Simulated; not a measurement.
Computed results, one entry a study.

## Rock-salt LaS, size series (64 atoms): cheaper and dearer calculations compared

The cell holds 64 atoms: 32 La and 32 S. Its edges and angles: a = 11.708 Å, b = 11.708 Å, c = 11.708 Å, α = 90.0°, β = 90.0°, γ = 90.0°. It derives from LaS (rock-salt), repeated 2×2×2. rock-salt LaS (a = 5.854 A), 2 x 2 x 2 conventional cells; every coordinate displaced by a Gaussian of 0.03 A.

```
method                      : Kohn-Sham DFT, PBE, PAW (set soft_2), plane waves (and 4 further levels or steps)
program                     : unnamed code
settings of one run         : cutoff 420 eV, 1×1×1 k-mesh, Gaussian occupations, smearing width 0.025 eV
cost                        : 6 runs, 4.6 min in all on 4 threads of Arm Neoverse V2, shared host (the runs of this entry)
notes                       : One k-point samples the zone, so gaps and level spacings can miss the band edges. Only the Γ point is sampled, in a cell whose shortest periodic width is 12 Å, which is coarse for a cell with partly filled levels. No spin–orbit coupling is included, so levels derived from the heavy atoms are approximate.
free energy per atom        : -3578.1293 eV/atom
density                     : 5.66 g/cm³
pressure                    : 2.766 GPa
r.m.s. force component      : 0.2419 eV/Å
wall time of the 6 DFT runs : 4.6 min
```

Tightening the reference moves its forces by 0.019 % with a cutoff of 500 eV, within the tolerance. No finished run tests a denser k-mesh on its own, so convergence there is open, and in a cell without a clear gap sampling can be the largest error. Among the changes of functional, dispersion, potentials or spin set against this reference that can be judged, functional BLYP moves the forces most, by 22 meV/Å r.m.s. (9.1 %). Left aside here: hamiltonian.hubbard.double_counting = "fll" and hamiltonian.hubbard.sites = [{"species": "La", "l": "f", "u_eff": 5.0}] (87 meV/Å).

[Logs are printed without paths, hosts, clocks, repeated set-up lines and the standing remarks that a program may print on its own settings, such as how far it seeks lower states.]

[Hosts, paths, dates, database ids (printed as entryN), source tags and the programs' standing remarks are cut or masked in the printed files.]
